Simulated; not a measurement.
# SrO (Fm-3m): Cd_Sr, q = 0, part 2 of 2

Aim: the structure, spin and electronic states of Cd_Sr in SrO (Fm-3m) with charge 0. The model is a cell of 54 host atoms with 1 Sr taken out and 1 Cd put in.

Plane-wave PAW DFT, r2SCAN; relaxation and single points of a defect supercell.

So far: The starting structure; Relaxation, r2SCAN.

### 3. Single point

Level of this step: plane-wave PAW DFT, r2SCAN; single point of a neutral defect supercell on the structure relaxed with r2SCAN; PAW set soft_1.

The relaxed structure is kept and the sampling changed to a 2×2×2 shifted mesh. This run also reports how far each state near the gap is spread.

The sampling is now a 2×2×2 shifted mesh.

q0.point/input.yaml reads:

```yaml
crystal:
  checkpoint: "../q0.relax.run"
  host: checkpoint
basis:
  ecutwfc: 500
  xc_grid: 2
hamiltonian:
  xc: r2scan
  pseudopotentials: { kind: paw, paw: { folder: soft_1 } }
kpoints:
  mp_grid: { grid: [2, 2, 2], shift: [0.5, 0.5, 0.5] }
scf:
  occupations: { method: fermi_dirac, width: 0.01 }
  max_iter: 80
output:
  forces: true
  eigenvalues: true
  charged_corrections:
    epsilon: 3.86
    static_epsilon: 21.43
    defect_position: [0.5, 0.5, 0.5]
  eigenstates: { localisation: true }
  populations: true
  band_densities: [{ bands: [v1, v1] }, { bands: [c1, c1] }]
  write_density: true
  write_potential: true
  volumetric_format: npy
checkpoint:
  read: "../q0.relax.run"
  write: "../q0.point.run"
  compress: false
  write_wavefunctions: false
  write_every: 100000
```

On the command line:

```sh
$ dft run input.yaml --threads 4 --pin off --max-ram 15073MiB --backend cpu --events-out ev --progress --plain --runs-dir out
```

Numbers of over 12 decimals in the logs are rounded to 6 here.

The log of the run:

```text
[...]
crystal.checkpoint: the structure is that of <dir>, a `relax` run, at its step 4: its result, under r2scan at a charge of 0 e; 54 atoms read, 0 with a starting moment; crystal.structure_sha256 for this input is
[...]
Crystal: 54 atoms, lattice volume = 927.516 Å³
Basis set: ecut = 500 eV, 23505 PW (Γ), exchange–correlation on 160×160×160 points (8 copies of the dense FFT grid, shifted against one another)
Bands: 275, of which v1, the nominal top of the filled ones, is band 221 counted from 1 (220 counted from 0)
Symmetry: 1 space group operations
[...]
k-points: 4 of 8 (time reversal used)
[...]
Stability of the state it starts from, as read at its close in the unpolarized treatment: not read negative (Ritz values of 1 − χ₀K, real part plus size of imaginary part, from 1.0 to 1.3, by its mixing steps under no symmetry)
[...]
SCF iter   1: F=—  HF=-116140.341511 eV  |F-HF|=—  |Δ(HF+E_count)|=         —  Δρ=5.75e-4  dr2=3.10e-3  dr2_τ=1.63e-4  ethr=2.35e-7  ⟨swp⟩=14.5  Hψ=11147  notcnv=0  defer=4
eigensolver tolerance schedule calibrated: the retry pair's looser diagonalisation under-reported the residual by θ = 0.67 (0.16/decade); [...]
[...]
SCF iter   2: F=—  HF=-116140.340841 eV  |F-HF|=—  |Δ(HF+E_count)|=   6.70e-4  Δρ=2.80e-4  dr2=3.22e-4  dr2_τ=1.22e-4  ethr=2.35e-7  ⟨swp⟩=2.2  Hψ=2035  notcnv=0  defer=7
[...]
SCF iter   6: F=-116140.342499 eV  HF=-116140.342499 eV  |F-HF|=7.55e-8  |Δ(HF+E_count)|=   2.24e-8  Δρ=3.50e-6  dr2=9.31e-8  dr2_τ=1.11e-8  ethr=8.68e-12  ⟨swp⟩=17.5  Hψ=9559  notcnv=0
SCF 1 converged in 6 iterations: F = -116140.342499 eV  dr2 = 9.31e-8
[...]
SCF converged after 6 iterations
Free energy (F): -116140.342499 eV
[...]
Internal energy: -116140.342499 eV  (E = F + TS)
E sigma→0 (E₀):  -116140.342499 eV
Fermi energy:    9.429961 eV
[...]
--- Forces (eV/Å), atoms counted from 1 ---
  atom   1  Sr     0.00039756     0.00027942     0.00022387
  atom   2  O      0.00018809    -0.00018127     0.00055535
  [... 24 atoms left out ...]
  atom  27  Cd    -0.00058476     0.00012455    -0.00076098
  [... 2 atoms left out ...]
  atom  30  O      0.00295671     0.00300498    -0.00065371
  [... 3 atoms left out ...]
  atom  34  O      0.00289508    -0.00162993     0.00311395
  [... 1 atom left out ...]
  atom  36  O      0.00204108    -0.00192594    -0.00230372
  [... 2 atoms left out ...]
  atom  39  Sr     0.00001751    -0.00020713     0.00039030
  [... 3 atoms left out ...]
  atom  43  Sr     0.00010453     0.00021862    -0.00014836
  [... 1 atom left out ...]
  atom  45  Sr    -0.00105491     0.00129704     0.00176150
  atom  46  O     -0.00186775     0.00272209     0.00247219
  [... 1 atom left out ...]
  atom  48  O     -0.00292157     0.00093565    -0.00279708
  [... 3 atoms left out ...]
  atom  52  O     -0.00124443    -0.00258142     0.00321009
  [... 2 atoms left out ...]
  max |Σ_I F_I| component: 9.77e-3 eV/Å
--- Band table (eV) ---
[...]
[... further k-points left out ...]
--- Löwdin populations: 54 sites ---
  site symbol       q [e]
     0     Sr      8.3335
     1      O      7.3725
  [... 24 atoms left out ...]
    26     Cd     18.6657
  [... 2 atoms left out ...]
    29      O      7.3384
  [... 3 atoms left out ...]
    33      O      7.3383
  [... 1 atom left out ...]
    35      O      7.3383
  [... 2 atoms left out ...]
    38     Sr      8.3350
  [... 3 atoms left out ...]
    42     Sr      8.3350
  [... 1 atom left out ...]
    44     Sr      8.3350
    45      O      7.3383
  [... 1 atom left out ...]
    47      O      7.3384
  [... 3 atoms left out ...]
    51      O      7.3383
  [... 2 atoms left out ...]
  spilling = 0.017483 (of n_electrons = 442.000000)
--- Band densities, each state counted as filled ---
  window                                       electrons  max residual (eV)  cut levels
  bands: [v1, v1]                               2.000000             3.0e-9           1
  bands: [c1, c1]                               2.000000             3.1e-4           0
```

Wall time 2.2 min (4 threads of Arm Neoverse V1, shared host); peak memory 5.8 GiB.

Under r2SCAN at a 2×2×2 shifted mesh the largest force component on this structure is 0.01 eV/Å.

From eigenstates.tsv, first k-point; energies on the run's zero. The participation number counts the atoms that a state is spread over, of 54; bands count from 0.

```
spin  band  energy (eV)  occupation  participation  largest share on  share
both   215        7.346        2.00           26.8               O54   0.06
both   216        7.348        2.00           22.9               O32   0.06
both   217        7.361        2.00           16.5               O48   0.12
both   218        7.361        2.00           16.5               O46   0.13
both   219        7.445        2.00           28.5               O12   0.04
both   220        7.445        2.00           28.5               O18   0.04
both   221       11.408        0.00            8.9              Cd27   0.29
both   222       11.875        0.00           47.8               Sr5   0.03
both   223       11.875        0.00           47.8              Sr15   0.03
both   224       11.900        0.00           47.9               Sr1   0.03
both   225       12.359        0.00           46.9               Sr5   0.03
```

Under r2SCAN at the first k-point of a 2×2×2 shifted mesh, the highest filled state is spread over 29 of 54 atoms, and the lowest empty one, 3.96 eV above it, is spread over 9 of 54 atoms.

Löwdin populations of the atoms near the centre, and their excess over far atoms of the same element, which can also hold differences between inequivalent host sites (the log counts sites from 0):

```
atom  distance from the centre (Å)  electrons  excess
Cd27                          0.00     18.666       -
 O52                          2.53      7.338  -0.037
 O48                          2.53      7.338  -0.037
 O46                          2.53      7.338  -0.037
 O36                          2.53      7.338  -0.037
 O34                          2.53      7.338  -0.037
 O30                          2.54      7.338  -0.037
Sr45                          3.62      8.335   0.002
```

Smooth density of the highest filled band in the ac plane at fractional y = 0.500, through the centre, with atoms of Sr and Cd within 0.45 Å of it.

Ten steps, logarithmic in the rise over the least value, from '0' (0.03 × 1e-3 Å⁻³) to '9' (9.20 × 1e-3 Å⁻³), each cell a mean:
```
1123212443201222233321123223443
3112322344321233223432123312444
3223431234332454212332245531233
2223322212222342121122234423212
2221223321111112443223211245422
4442123311222212443234432245423
3444211110233322221124443222201
1344311221013322222002343222321
1123211232100111123210122213332
2112311233210132013321123212343
3234530123211578621222245411233
2234412222210589962022234313222
2222125432221279974012221145422
3332124421233125652023321134322
2343212210123310000013331122211
1233222332012222122101222123321
1022223444200122233320111123443
3123322344321232223321112212444
3235531233322454111221123321233
2224423212222342121111123223212
2221245532222112453223211234322
4432135422333213442234432233223
3444212211234322221024443122201
1344222331123322232112343223321
```
Columns run along a (10.9 Å), rows up along c (10.9 Å). Atoms in or near the plane, at fractional coordinates: Sr at (0.17, 0.17), Sr at (0.17, 0.50), Sr at (0.17, 0.83), Sr at (0.50, 0.17), Cd at (0.50, 0.50), Sr at (0.50, 0.83), Sr at (0.83, 0.17), Sr at (0.83, 0.50), Sr at (0.83, 0.83).

Smooth density of the lowest empty band in the ac plane at fractional y = 0.500, through the centre, with atoms of Sr and Cd within 0.45 Å of it.

Ten steps, logarithmic in the rise over the least value, from '0' (0.00 Å⁻³) to '9' (0.19 Å⁻³), each cell a mean:
```
0000000000000000000000000000000
0000000000000000000000000000000
0000000000000000000000000000000
0000011000000011000000000000000
0000012100000012200000000000000
0000001100111000100000000000000
0000000001222221000000000000000
0000000012344443211000000000000
0000000113456666532110000000000
0000000113567777764210000000000
0000010013567656676431001000000
0000012102467679867642102200000
0000002101346768857753101210000
0000000000134677667764210000000
0000000000112456777654210000000
0000000000011234555543210000000
0000000000000012333332100000000
0000000000000000011111000000000
0000000000000012100110002200000
0000000000000001210000001210000
0000000000000000000000000000000
0000000000000000000000000000000
0000000000000000000000000000000
0000000000000000000000000000000
```
Columns run along a (10.9 Å), rows up along c (10.9 Å). Atoms in or near the plane, at fractional coordinates: Sr at (0.17, 0.17), Sr at (0.17, 0.50), Sr at (0.17, 0.83), Sr at (0.50, 0.17), Cd at (0.50, 0.50), Sr at (0.50, 0.83), Sr at (0.83, 0.17), Sr at (0.83, 0.50), Sr at (0.83, 0.83).

Valence density in the ac plane at fractional y = 0.500, through the centre, with atoms of Sr and Cd within 0.45 Å of it. It is the smooth field of the valence electrons, not physical close to the nuclei.

Values in e/Å³, 13 rows by 16 columns, each cell a mean:
```
 0  0  0  0  0  0  0  0  0  0  0  0  0  0  0  0
 0  1  2  1  0  0  1  2  2  0  0  0  2  2  1  0
 0  0  2  2  1  0  0  2  2  1  0  0  1  2  2  0
 0  0  0  1  0  0  0  0  1  0  0  0  0  0  1  0
 0  0  0  0  0  0  0  0  0  0  0  0  0  0  0  0
 0  1  2  1  0  0  1  5  3  0  0  0  2  1  0  0
 0  1  2  2  1  0  0  9 15  2  0  0  2  2  2  0
 0  0  1  1  0  0  0  1  3  1  0  0  0  1  1  0
 0  0  0  0  0  0  0  0  0  0  0  0  0  0  0  0
 0  1  1  0  0  0  0  1  1  0  0  0  1  1  0  0
 0  1  2  2  0  0  1  2  2  1  0  0  2  2  1  0
 0  0  1  2  1  0  0  1  2  1  0  0  1  2  1  0
 0  0  0  0  0  0  0  0  0  0  0  0  0  0  0  0
```
Columns run along a (10.9 Å), rows up along c (10.9 Å). Atoms in or near the plane, at fractional coordinates: Sr at (0.17, 0.17), Sr at (0.17, 0.50), Sr at (0.17, 0.83), Sr at (0.50, 0.17), Cd at (0.50, 0.50), Sr at (0.50, 0.83), Sr at (0.83, 0.17), Sr at (0.83, 0.50), Sr at (0.83, 0.83).

From the caveats of place-levels on the r2SCAN run of this state at a 2×2×2 shifted mesh, each cut to its opening words:

- charge 0: its alignment with the host at atomic sites is doubtful: the cell is too small to show whether the defect's potential has decayed: take a larger one

### 4. Summary of results

| Quantity | Value |
| --- | --- |
| charge | 0 |
| total moment | none, the run has no spin polarisation |
| energy gained in the first finished relaxation of this state as set up | 0.55 eV, from the randomly displaced start |
| largest displacement from the ideal sites | 0.05 Å |
| neighbours of Cd27 | O 2.53, O 2.53, O 2.53, O 2.53, O 2.53, O 2.53 Å |
| move of Cd27 off its site | 0.00 Å |
| highest filled state at the first k-point | spread over 29 of 54 atoms |
| lowest empty state at the first k-point | 3.96 eV above it, spread over 9 of 54 atoms |

In words: At charge 0 the cell relaxes by 0.55 eV from its start (a figure that depends in part on that start) in its first finished relaxation; after the last one (r2SCAN) atoms stand up to 0.05 Å from the ideal sites; at the first k-point the highest filled state is spread over 29 of 54 atoms and the lowest empty one lies 3.96 eV above it. place-levels (r2SCAN) holds charge 0 at 0 μB, and puts (+1/0) at 0.00 eV (with band filling) and (0/−1) at 3.44 eV above the valence top, with a gap of 3.80 eV. The energy fell by 0.550 eV from the randomly displaced start; against the sites as typed, O52 ends farthest off, by 0.05 Å, once the mean shift is taken out. What this leaves open: r2SCAN makes the gap too small and tends to spread out bound carriers; spin–orbit coupling, which can matter with heavy atoms, is left out.

[Logs are printed without paths, hosts, clocks, repeated set-up lines and the standing remarks that a program may print on its own settings, such as how far it seeks lower states.]

[Hosts, paths, dates, database ids (printed as entryN), source tags and the programs' standing remarks are cut or masked in the printed files.]

[A defect's name tells the site on which it was built; relaxed atoms can leave that site.]

[For some hosts the program warned that the k-mesh of the response run may be too coarse for force constants and the static dielectric constant; such warnings are not shown here.]
